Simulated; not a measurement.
## Charge state 0 of K_Al in Al2O3 (R-3c)

Wanted: the geometry of K_Al at charge 0 in Al2O3 (R-3c), and the states that it brings. We take a cell of 80 host atoms with 1 Al taken out and 1 K put in.

Program: an electronic-structure code. Level of theory: plane-wave PAW DFT, PBEsol; relaxation and single points of a defect supercell. Results are calculated unless marked as measured.

### 1. The starting structure

The cell holds 80 atoms: 31 Al, 1 K and 48 O. Cell: a = 10.278 Å, b = 10.278 Å, c = 10.278 Å, α = 55.3°, β = 55.3°, γ = 55.3°. It derives from Al2O3 (space group R-3c). Nearest the centre at fractional (0.426, 0.426, 0.426): K2 at 0.00 Å, O49 at 1.86 Å, O20 at 1.86 Å, O26 at 1.86 Å, O47 at 1.97 Å, O25 at 1.97 Å, O18 at 1.97 Å, Al1 at 2.66 Å.

Structure file:

```xyz
80
Lattice="4.7733 2.7559 8.6752 -4.7733 2.7559 8.6752 0.0000 -5.5117 8.6752" Properties=species:S:1:pos:R:3 pbc="T T T"
Al    0.0000    0.0000    8.4317
K     0.0000    0.0000   11.0876
Al    0.0000    0.0000    1.9253
Al    0.0000    0.0000    4.5811
O     0.9268   -1.3779    5.4220
O     1.6567    0.1137    7.5908
O    -1.6567   -0.1137    5.4220
O     0.7299    1.4916    5.4220
O    -0.7299   -1.4916    7.5908
O    -0.9268    1.3779    7.5908
Al    0.0000   -2.7559   12.7694
Al    0.0000   -2.7559   15.4252
Al    0.0000   -2.7559    6.2629
Al    0.0000   -2.7559    8.9188
O     0.9268   -4.1338    9.7597
O     1.6567   -2.6422   11.9285
O    -1.6567   -2.8696    9.7597
O     0.7299   -1.2642    9.7597
O    -0.7299   -4.2475   11.9285
O    -0.9268   -1.3779   11.9285
Al   -2.3867    1.3779   12.7694
Al   -2.3867    1.3779   15.4252
Al   -2.3867    1.3779    6.2629
Al   -2.3867    1.3779    8.9188
O    -1.4598    0.0000    9.7597
O    -0.7299    1.4916   11.9285
O    -4.0434    1.2642    9.7597
O    -1.6567    2.8696    9.7597
O    -3.1166   -0.1137   11.9285
O    -3.3135    2.7559   11.9285
Al   -2.3867   -1.3779   17.1070
Al   -2.3867   -1.3779   19.7628
Al   -2.3867   -1.3779   10.6005
Al   -2.3867   -1.3779   13.2564
O    -1.4598   -2.7559   14.0973
O    -0.7299   -1.2642   16.2661
O    -4.0434   -1.4916   14.0973
O    -1.6567    0.1137   14.0973
O    -3.1166   -2.8696   16.2661
O    -3.3135    0.0000   16.2661
Al    2.3867    1.3779   12.7694
Al    2.3867    1.3779   15.4252
Al    2.3867    1.3779    6.2629
Al    2.3867    1.3779    8.9188
O     3.3135    0.0000    9.7597
O     4.0434    1.4916   11.9285
O     0.7299    1.2642    9.7597
O     3.1166    2.8696    9.7597
O     1.6567   -0.1137   11.9285
O     1.4598    2.7559   11.9285
Al    2.3867   -1.3779   17.1070
Al    2.3867   -1.3779   19.7628
Al    2.3867   -1.3779   10.6005
Al    2.3867   -1.3779   13.2564
O     3.3135   -2.7559   14.0973
O     4.0434   -1.2642   16.2661
O     0.7299   -1.4916   14.0973
O     3.1166    0.1137   14.0973
O     1.6567   -2.8696   16.2661
O     1.4598    0.0000   16.2661
Al    0.0000    2.7559   17.1070
Al    0.0000    2.7559   19.7628
Al    0.0000    2.7559   10.6005
Al    0.0000    2.7559   13.2564
O     0.9268    1.3779   14.0973
O     1.6567    2.8696   16.2661
O    -1.6567    2.6422   14.0973
O     0.7299    4.2475   14.0973
O    -0.7299    1.2642   16.2661
O    -0.9268    4.1338   16.2661
Al    0.0000    0.0000   21.4446
Al    0.0000    0.0000   24.1004
Al    0.0000    0.0000   14.9382
Al    0.0000    0.0000   17.5940
O     0.9268   -1.3779   18.4349
O     1.6567    0.1137   20.6037
O    -1.6567   -0.1137   18.4349
O     0.7299    1.4916   18.4349
O    -0.7299   -1.4916   20.6037
O    -0.9268    1.3779   20.6037
```

Known beforehand: the electronic dielectric constant, (3.29, 3.29, 3.26), and the static one, (9.66, 9.66, 11.75), from a response run on this crystal (DFPT, PBEsol) at that run's own cell.

The cell's shortest repeat is 9.5 Å.

Spin is on, and the cell's moment is fixed at 2 μB.

### 2. Relaxing the atoms, PBEsol

Random displacements of about 0.05 Å break the site symmetry at the start, so that the relaxation can reach a distorted minimum if there is one. Forces are taken at one point at (¼, ¼, ¼). The moment is locked at 2 μB to get this spin state; other moments, where tried, are runs of their own.

Input file q0_M2.relax/input.yaml:

```yaml
crystal:
  lattice:
    - [2.38665266, 1.37793456, 4.33762254]
    - [-2.38665266, 1.37793456, 4.33762254]
    - [0.0, -2.75586912, 4.33762254]
  atoms:
    - { symbol: Al, position: [0.6479532, 0.6479532, 0.6479532] }
    - { symbol: Al, position: [0.8520468, 0.8520468, 0.8520468] }
    - { symbol: Al, position: [0.1479532, 0.1479532, 0.1479532] }
    - { symbol: Al, position: [0.3520468, 0.3520468, 0.3520468] }
    - { symbol: O, position: [0.44416831, 0.05583169, 0.75] }
    - { symbol: O, position: [0.94416831, 0.25, 0.55583169] }
    - { symbol: O, position: [0.05583169, 0.75, 0.44416831] }
    - { symbol: O, position: [0.75, 0.44416831, 0.05583169] }
    - { symbol: O, position: [0.25, 0.55583169, 0.94416831] }
    - { symbol: O, position: [0.55583169, 0.94416831, 0.25] }
  supercell: [2, 2, 2]
  defects: [{ substitution: { at: 1, symbol: K } }]
basis:
  ecutwfc: 420
  xc_grid: 2
hamiltonian:
  xc: pbesol
  pseudopotentials: { kind: paw, paw: { folder: soft_1 }, xc_functional: pbe }
kpoints:
  mp_grid: { grid: [1, 1, 1], shift: [0.25, 0.25, 0.25] }
magnetization:
  spin_polarized: true
  initial_magnetization: 2
  spin_locking: { lock_magnetization: hard }
scf:
  occupations: { method: fixed }
  max_iter: 60
output:
  forces: true
  charged_corrections: { epsilon: [3.29, 3.29, 3.26], static_epsilon: [9.66, 9.66, 11.75] }
relax:
  f_tol: 0.02
  max_steps: 80
  random_displacement: { amplitude: 0.05, seed: 8386 }
checkpoint:
  write: "../q0_M2.relax.run"
  compress: false
  write_wavefunctions: true
  write_every: 100000
```

On the command line:

```bash
dft run input.yaml --threads 4 --pin off --max-ram 7536MiB --backend cpu --events-out ev --progress --plain --runs-dir out
```

Numbers of over 12 decimals in the logs are rounded to 6 here.

Log:

```text
[... repeated set-up lines and file paths are left out, and long positions are rounded to six places ...]
Engine: dft, aarch64-unknown-linux-gnu
Pseudopotentials: kind: paw
Pseudopotential: Al, paw, valence charge 3, recommended cutoff 420 eV (normal), soft_1/Al.paw
Pseudopotential: K, paw, valence charge 9, recommended cutoff 420 eV (normal), soft_1/K.paw
Pseudopotential: O, paw, valence charge 6, recommended cutoff 420 eV (normal), soft_1/O.paw
Functional definition: PBEsol
  exchange = pbesol_x
  correlation = pbesol_c
Crystal: 80 atoms, lattice volume = 684.717 Å³
Basis set: ecut = 420 eV, 13355 PW (Γ), exchange–correlation on 144×144×144 points (8 copies of the dense FFT grid, shifted against one another)
Bands: 276, of which v1, the nominal top of the filled ones, is band 195 counted from 1 (194 counted from 0)
Symmetry: 1 space group operations
k-points: 1
Non-local potential: Al, projectors of the file, l = 0: 2, l = 1: 2, l = 2: 1
Non-local potential: K, projectors of the file, l = 0: 3, l = 1: 2, l = 2: 2
Non-local potential: O, projectors of the file, l = 0: 2, l = 1: 2, l = 2: 1
PAW form: soft (Blöchl's): semilocal exchange-correlation on the pseudo side does not see the compensation charge
PAW frozen core: Al, regenerated for the run's functional, and the local potential with it (the file was generated under x = pbe(κ = 0.804, μ = 0.219515), c = pbe(β = 0.066725))
PAW frozen core: K, regenerated for the run's functional, and the local potential with it (the file was generated under x = pbe(κ = 0.804, μ = 0.219515), c = pbe(β = 0.066725))
PAW frozen core: O, regenerated for the run's functional, and the local potential with it (the file was generated under x = pbe(κ = 0.804, μ = 0.219515), c = pbe(β = 0.066725))
PAW one-centre angular grid: Al, 110 points (default); XC on 64 Gauss nodes
PAW one-centre angular grid: K, 110 points (default); XC on 64 Gauss nodes
PAW one-centre angular grid: O, 110 points (default); XC on 64 Gauss nodes
Initial density: superposition of atomic densities (chi_scale 0.1, normalization cell, long waves kept (reshape's long-wave potential 0.21 eV rms))
Starting moments: Σ|m| = 2 μB on 80 of 80 sites
Initial wavefunctions: pseudopotential atomic-orbital guess
Functional: x = pbesol(κ = 0.804, μ = 0.123457), c = pbesol(β = 0.046)
SCF iter   1: F=—  HF=-44836.071713 eV  |F-HF|=—  |Δ(HF+E_count)|=         —  Δρ=6.04e-2 (↑6.04e-2 ↓5.94e-2)  dr2=1.19e2  dr2_m=2.69e-1  M=2.000 μB ∫|m|=2.012 μB  β_m=0.30  ethr=3.10e-3  ⟨swp⟩=7.0  Hψ=2274  notcnv=0  defer=150
preconditioner: auto → Resta (q_TF=auto, 2.484 Å⁻¹)  ε∞=3.4  [insulator: Δε(μ)=0.036 eV  Ē_g=18.177 eV  n_scr=174 (ndim 8)  ℏωp=28.0 eV  f_vac=0.000  ε∞_Penn≈3.4]
spin=Collinear: Resta preconditioning applied to the charge; magnetization (m = ρ↑ − ρ↓) channel mixes plain (no charge-response kernel on spin).
SCF iter   2: F=—  HF=-44812.297559 eV  |F-HF|=—  |Δ(HF+E_count)|=    2.38e1  Δρ=3.27e-2 (↑3.06e-2 ↓3.27e-2)  dr2=2.85e1  dr2_m=6.08e-1  M=2.000 μB ∫|m|=2.078 μB  β_m=0.42  ethr=3.10e-3  ⟨swp⟩=3.0  Hψ=969  notcnv=0  defer=158
SCF iter   3: F=—  HF=-44805.636129 eV  |F-HF|=—  |Δ(HF+E_count)|=    6.66e0  Δρ=2.10e-2 (↑1.57e-2 ↓2.10e-2)  dr2=6.09e0  dr2_m=3.53e-1  M=2.000 μB ∫|m|=2.178 μB  β_m=0.44  ethr=3.10e-3  ⟨swp⟩=3.0  Hψ=804  notcnv=0  defer=158
SCF iter   4: F=—  HF=-44804.739081 eV  |F-HF|=—  |Δ(HF+E_count)|=   8.97e-1  Δρ=1.43e-2 (↑9.02e-3 ↓1.43e-2)  dr2=2.25e0  dr2_m=1.92e-1  M=2.000 μB ∫|m|=2.115 μB  β_m=0.46  ethr=1.56e-3  ⟨swp⟩=2.0  Hψ=578  notcnv=0  defer=158
SCF iter   5: F=—  HF=-44804.630321 eV  |F-HF|=—  |Δ(HF+E_count)|=   1.09e-1  Δρ=1.38e-2 (↑4.14e-3 ↓1.38e-2)  dr2=1.67e0  dr2_m=2.42e-1  M=2.000 μB ∫|m|=2.141 μB  β_m=0.42  ethr=5.77e-4  ⟨swp⟩=2.5  Hψ=698  notcnv=0  defer=158
SCF iter   6: F=—  HF=-44804.573823 eV  |F-HF|=—  |Δ(HF+E_count)|=   5.65e-2  Δρ=1.32e-2 (↑2.40e-3 ↓1.32e-2)  dr2=1.52e0  dr2_m=2.28e-1  M=2.000 μB ∫|m|=2.139 μB  β_m=0.31  ethr=4.28e-4  ⟨swp⟩=2.0  Hψ=580  notcnv=0  defer=158
SCF iter   7: F=—  HF=-44804.489695 eV  |F-HF|=—  |Δ(HF+E_count)|=   8.41e-2  Δρ=3.12e-3 (↑1.29e-3 ↓3.12e-3)  dr2=8.69e-2  dr2_m=1.06e-2  M=2.000 μB ∫|m|=2.125 μB  β_m=0.39  ethr=3.89e-4  ⟨swp⟩=2.0  Hψ=406  notcnv=0  defer=157
SCF iter   8: F=—  HF=-44804.489500 eV  |F-HF|=—  |Δ(HF+E_count)|=   1.95e-4  Δρ=2.23e-3 (↑5.30e-4 ↓2.23e-3)  dr2=3.70e-2  dr2_m=8.00e-3  M=2.000 μB ∫|m|=2.126 μB  β_m=0.49  ethr=2.23e-5  ⟨swp⟩=2.0  Hψ=827  notcnv=0  defer=158
SCF iter   9: F=—  HF=-44804.489617 eV  |F-HF|=—  |Δ(HF+E_count)|=   1.17e-4  Δρ=7.60e-4 (↑2.84e-4 ↓7.60e-4)  dr2=5.09e-3  dr2_m=8.86e-4  M=2.000 μB ∫|m|=2.124 μB  β_m=0.52  ethr=9.49e-6  ⟨swp⟩=2.0  Hψ=599  notcnv=0  defer=158
SCF iter  10: F=—  HF=-44804.490461 eV  |F-HF|=—  |Δ(HF+E_count)|=   8.44e-4  Δρ=3.23e-4 (↑1.22e-4 ↓3.23e-4)  dr2=8.46e-4  dr2_m=1.46e-4  M=2.000 μB ∫|m|=2.124 μB  β_m=0.57  ethr=1.31e-6  ⟨swp⟩=2.0  Hψ=674  notcnv=0  defer=157
SCF iter  11: F=—  HF=-44804.490559 eV  |F-HF|=—  |Δ(HF+E_count)|=   9.77e-5  Δρ=2.07e-4 (↑6.95e-5 ↓2.07e-4)  dr2=3.96e-4  dr2_m=5.49e-5  M=2.000 μB ∫|m|=2.124 μB  β_m=0.58  ethr=2.17e-7  ⟨swp⟩=2.0  Hψ=742  notcnv=0  defer=158
SCF iter  12: F=—  HF=-44804.490579 eV  |F-HF|=—  |Δ(HF+E_count)|=   1.97e-5  Δρ=6.02e-5 (↑3.42e-5 ↓6.02e-5)  dr2=5.49e-5  dr2_m=2.53e-6  M=2.000 μB ∫|m|=2.124 μB  β_m=0.49  ethr=1.01e-7  ⟨swp⟩=2.0  Hψ=742  notcnv=0  defer=158
SCF iter  13: F=—  HF=-44804.490578 eV  |F-HF|=—  |Δ(HF+E_count)|=   7.20e-7  Δρ=1.90e-5 (↑1.05e-5 ↓1.90e-5)  dr2=4.95e-6  dr2_m=3.30e-7  M=2.000 μB ∫|m|=2.124 μB  β_m=0.57  ethr=2.56e-9  ⟨swp⟩=2.0  Hψ=1596  notcnv=0
SCF iter  14: F=-44804.490578 eV  HF=-44804.490579 eV  |F-HF|=4.53e-7  |Δ(HF+E_count)|=   1.06e-6  Δρ=9.34e-6 (↑5.24e-6 ↓9.34e-6)  dr2=1.14e-6  dr2_m=1.02e-7  M=2.000 μB ∫|m|=2.124 μB  ethr=1.27e-9  ⟨swp⟩=3.0  Hψ=1187  notcnv=0
SCF 1 converged in 14 iterations: F = -44804.490578 eV  dr2 = 1.14e-6
  greatest PAW one-centre occupation: 0.993 electrons in one spin orbital (limit 2), on the K atom at site 1 (counted from 0), in its partial waves of l = 0
relax step   1: F+E_penalty+E_count = -44804.49057849 eV  Δ(F+E_penalty+E_count) = +0.000e0 eV  max|allowed force component| = 6.209e0 eV/Å  Δτ_max = 0.0000 Å  (14 SCF iters, dr2 threshold 1.00e-5 eV, accepted)
[... the SCF cycles and remarks between the steps are left out from here to the last step ...]
relax step   2: F+E_penalty+E_count = -44808.84932464 eV  Δ(F+E_penalty+E_count) = -4.359e0 eV  max|allowed force component| = 3.177e0 eV/Å  Δτ_max = 0.1687 Å  (10 SCF iters, dr2 threshold 1.00e-4 eV, accepted)
relax step   3: F+E_penalty+E_count = -44810.98985294 eV  Δ(F+E_penalty+E_count) = -2.141e0 eV  max|allowed force component| = 7.820e-1 eV/Å  Δτ_max = 0.1953 Å  (10 SCF iters, dr2 threshold 1.00e-4 eV, accepted)
relax step   4: F+E_penalty+E_count = -44811.40954593 eV  Δ(F+E_penalty+E_count) = -4.197e-1 eV  max|allowed force component| = 6.862e-1 eV/Å  Δτ_max = 0.2000 Å  (9 SCF iters, dr2 threshold 3.82e-5 eV, accepted)
relax step   5: F+E_penalty+E_count = -44811.52912146 eV  Δ(F+E_penalty+E_count) = -1.196e-1 eV  max|allowed force component| = 2.037e-1 eV/Å  Δτ_max = 0.0717 Å  (9 SCF iters, dr2 threshold 2.94e-5 eV, accepted)
relax step   6: F+E_penalty+E_count = -44811.42282797 eV  Δ(F+E_penalty+E_count) = +1.063e-1 eV  max|allowed force component| = 6.758e-1 eV/Å  Δτ_max = 0.0563 Å  (9 SCF iters, dr2 threshold 3.66e-6 eV, rejected (line search))
relax step   7: F+E_penalty+E_count = -44811.54312027 eV  Δ(F+E_penalty+E_count) = -1.400e-2 eV  max|allowed force component| = 6.259e-2 eV/Å  Δτ_max = 0.0233 Å  (9 SCF iters, accepted)
relax step   8: F+E_penalty+E_count = -44811.54418188 eV  Δ(F+E_penalty+E_count) = -1.062e-3 eV  max|allowed force component| = 2.191e-2 eV/Å  Δτ_max = 0.0077 Å  (8 SCF iters, accepted)
SCF iter   1: F=—  HF=-44811.543979 eV  |F-HF|=—  |Δ(HF+E_count)|=         —  Δρ=1.20e-4 (↑1.10e-4 ↓1.20e-4)  dr2=3.55e-4  dr2_m=1.56e-5  M=2.000 μB ∫|m|=2.154 μB  β_m=0.30  ethr=8.55e-7  ⟨swp⟩=4.0  Hψ=1080  notcnv=0  defer=158
SCF iter   2: F=—  HF=-44811.543912 eV  |F-HF|=—  |Δ(HF+E_count)|=   6.73e-5  Δρ=7.45e-5 (↑7.20e-5 ↓7.45e-5)  dr2=1.35e-4  dr2_m=7.12e-6  M=2.000 μB ∫|m|=2.154 μB  β_m=0.51  ethr=9.11e-8  ⟨swp⟩=2.0  Hψ=713  notcnv=0  defer=156
SCF iter   3: F=—  HF=-44811.543874 eV  |F-HF|=—  |Δ(HF+E_count)|=   3.76e-5  Δρ=6.86e-5 (↑2.56e-5 ↓6.86e-5)  dr2=5.34e-5  dr2_m=5.90e-6  M=2.000 μB ∫|m|=2.154 μB  β_m=0.45  ethr=3.47e-8  ⟨swp⟩=2.0  Hψ=790  notcnv=0  defer=152
SCF iter   4: F=—  HF=-44811.544351 eV  |F-HF|=—  |Δ(HF+E_count)|=   4.76e-4  Δρ=2.05e-5 (↑1.46e-5 ↓2.05e-5)  dr2=5.55e-6  dr2_m=4.06e-7  M=2.000 μB ∫|m|=2.154 μB  β_m=0.46  ethr=1.37e-8  ⟨swp⟩=2.0  Hψ=738  notcnv=0  defer=152
SCF iter   5: F=—  HF=-44811.544350 eV  |F-HF|=—  |Δ(HF+E_count)|=   4.56e-7  Δρ=1.08e-5 (↑6.36e-6 ↓1.08e-5)  dr2=1.20e-6  dr2_m=1.72e-7  M=2.000 μB ∫|m|=2.154 μB  β_m=0.50  ethr=1.42e-9  ⟨swp⟩=2.0  Hψ=747  notcnv=0  defer=152
iter 6 did not close the SCF: its close was put off for a magnetic moment that had not settled (scf_convergence_deferred on its scf_iter line)
SCF iter   6: F=-44811.544350 eV  HF=-44811.544350 eV  |F-HF|=1.15e-8  |Δ(HF+E_count)|=   9.24e-8  Δρ=2.09e-6 (↑2.03e-6 ↓2.09e-6)  dr2=7.34e-8  dr2_m=5.53e-9  M=2.000 μB ∫|m|=2.154 μB  β_m=0.55  ethr=2.56e-11  ⟨swp⟩=2.0  Hψ=1737  notcnv=0
SCF iter   7: F=-44811.544350 eV  HF=-44811.544350 eV  |F-HF|=3.13e-10  |Δ(HF+E_count)|=   3.50e-9  Δρ=9.07e-7 (↑6.98e-7 ↓9.07e-7)  dr2=1.07e-8  dr2_m=8.61e-10  M=2.000 μB ∫|m|=2.154 μB  ethr=1.88e-11  ⟨swp⟩=1.0  Hψ=1350  notcnv=0
SCF 9 converged in 7 iterations: F = -44811.544350 eV  dr2 = 1.07e-8
relax step   9: F+E_penalty+E_count = -44811.54435027 eV  Δ(F+E_penalty+E_count) = -1.684e-4 eV  max|allowed force component| = 7.281e-3 eV/Å  Δτ_max = 0.0051 Å  (7 SCF iters, accepted)
NSCF: frozen V_eff on 1 k-points
the band table was solved once a step of the walk had ended and its energy, with any forces and stress, was formed, with the checks that follow a solve (2825 applications of the Hamiltonian). They found nothing against the state; [...]
SCF converged after 7 iterations
Stability checked in part: among states of this total moment the steps that led to this state did not find it unstable. No probe was made; neither looks for a lower state of another moment (fixed_total_moment; see scf.lower_state_search)
Magnetization: 2.0000 μB (196.0000 up, 194.0000 down)
Absolute magnetization: 2.1553 μB (∫|ρ↑−ρ↓|, with the PAW one-centre terms)
Spin contamination: 0.0038 ħ² per cell (⟨S²⟩ above its minimum at these occupations)
Per-site moments (μB) at R_I (Å): [(-0.000364838, 0.781973), (0.082032, 0.890037), (-9.248180267954268e-5, 0.766432), [... 77 left out ...]
Free energy (F): -44811.544350 eV
Harris-Foulkes:  -44811.544350 eV  (|F-HF|=3.13e-10)
Internal energy: -44811.544350 eV  (E = F + TS)
E sigma→0 (E₀):  -44811.544350 eV
Fermi energy:    7.886667 (↑ 7.859147, ↓ 7.886667) eV
--- Per-component energies (eV) ---
  E_band       = 431.315847
  E_kinetic    = 9338.428254
  E_local      = -15971.518022  (includes V_loc(G=0)·N_el)
  E_nonlocal   = 2839.195299
  E_hartree    = 6016.646239
  E_xc         = -4779.505607
  E_vxc        = -5553.214413  (∫ρ·V_xc dr)
  E_paw        = -22486.819318  (= ΣΔE_a)
  E_vpaw       = -2254.905543  (= ΣTr[D̂ρ^β])
  E_aug_tail   = 0.037937  (compensation charges beyond the density's cutoff)
  E_ewald      = -19770.404148
  E_core_change = 2.395016  (= ΣΔE_core)
  E_smearing   = -0.000000  (= −TS)
  E_closure    = 0.000000  (closes the sum)
  Σ components = -44811.544350   (vs F -44811.544350, Δ=0.00e0)
--- Forces (eV/Å), atoms counted from 1 ---
  atom   1  Al     0.00146351     0.00009678     0.00049365
  atom   2  K      0.00098859     0.00102718     0.00440925
  [... 15 atoms left out ...]
  atom  18  O      0.00212384     0.00180342    -0.00275900
  [... 1 atom left out ...]
  atom  20  O      0.00348090    -0.00328623    -0.00029965
  [... 4 atoms left out ...]
  atom  25  O      0.00172896    -0.00170233    -0.00172722
  atom  26  O     -0.00253495     0.00017033     0.00001875
  [... 20 atoms left out ...]
  atom  47  O     -0.00361835     0.00061793    -0.00241155
  [... 1 atom left out ...]
  atom  49  O     -0.00728019     0.00519766     0.00009884
  [... 3 atoms left out ...]
  atom  53  Al    -0.00084840    -0.00187111    -0.00496917
  [... 9 atoms left out ...]
  atom  63  Al     0.00365236     0.00326654    -0.00523392
  [... 17 atoms left out ...]
  max |Σ_I F_I| component: 2.49e-5 eV/Å
--- Band table (eV) ---
  k-point 0 ↑: bands = ["-18.5962", "-11.5725", "-11.0434", "-10.9066", [... 268 left out ...] "20.5786", "20.6741", "20.6750", "20.7746"]
  k-point 0 ↓: bands = ["-18.4797", "-11.5096", "-10.9900", "-10.6712", [... 268 left out ...] "20.5905", "20.6929", "20.7083", "20.7833"]
--- Relaxed structure (9 steps of the walk, 8 accepted, 0 SCFs on fresh bases) ---
  F+E_penalty+E_count = -44811.54435027 eV   max|allowed force component| = 7.281e-3 eV/Å
  atoms:
    - { symbol: Al, position: [0.329338, 0.329289, 0.330230] }
    - { symbol: K, position: [0.445930, 0.445770, 0.446804] }
    [... 15 atoms left out ...]
    - { symbol: O, position: [0.375428, 0.206903, 0.532412] }
    [... 1 atom left out ...]
    - { symbol: O, position: [0.227621, 0.476320, 0.673828] }
    [... 4 atoms left out ...]
    - { symbol: O, position: [0.206965, 0.531467, 0.376305] }
    - { symbol: O, position: [0.476325, 0.672887, 0.228547] }
    [... 20 atoms left out ...]
    - { symbol: O, position: [0.531527, 0.375358, 0.207856] }
    [... 1 atom left out ...]
    - { symbol: O, position: [0.673048, 0.227483, 0.477226] }
    [... 3 atoms left out ...]
    - { symbol: Al, position: [0.570859, 0.070798, 0.572816] }
    [... 9 atoms left out ...]
    - { symbol: Al, position: [0.571906, 0.570798, 0.071787] }
    [... 17 atoms left out ...]
```

It took 3.7 min on 4 threads of Arm Neoverse V1, shared host; peak memory 2.3 GiB.

Step by step:

| step | energy less that of the first step (eV) | largest force component (eV/Å) |
| --- | --- | --- |
| 1 | 0.0000 | 6.2089 |
| 2 | -4.3587 | 3.1766 |
| 3 | -6.4993 | 0.7820 |
| 4 | -6.9190 | 0.6862 |
| 5 | -7.0385 | 0.2037 |
| 6 | -6.9323 | 0.6758 |
| 7 | -7.0525 | 0.0626 |
| 8 | -7.0536 | 0.0219 |
| 9 | -7.0538 | 0.0073 |

Relaxation step 6 was tried and not accepted.

The atoms that moved most (Å, from the sites as typed, ahead of the random displacement, the mean shift of all atoms taken out):

```
atom      dx      dy      dz  length
  K2   0.000   0.000   0.524   0.524
 O49   0.470  -0.030   0.024   0.471
 O20  -0.261  -0.391   0.024   0.471
 O26  -0.209   0.421   0.024   0.470
 Al1   0.000   0.000   0.146   0.146
 O18   0.074  -0.060  -0.089   0.131
 O25  -0.089  -0.034  -0.089   0.131
 O47   0.015   0.094  -0.089   0.131
```

The largest force component ends at 0.0073 eV/Å, within the tolerance of 0.02 eV/Å. The energy fell by 7.05 eV, counted from the randomly displaced start.

Neighbours of K2 at the end:

```
atom  distance (Å)
 O20         2.158
 O26         2.158
 O49         2.158
 O18         2.484
 O47         2.484
 O25         2.484
 O57         2.901
 O65         2.901
 O38         2.902
Al53         2.961
Al63         2.961
```

[end of part 1 of 2]

[Logs are printed without paths, hosts, clocks, repeated set-up lines and the standing remarks that a program may print on its own settings, such as how far it seeks lower states.]

[Hosts, paths, dates, database ids (printed as entryN), source tags and the programs' standing remarks are cut or masked in the printed files.]

[A defect's name tells the site on which it was built; relaxed atoms can leave that site.]

[For some hosts the program warned that the k-mesh of the response run may be too coarse for force constants and the static dielectric constant; such warnings are not shown here.]
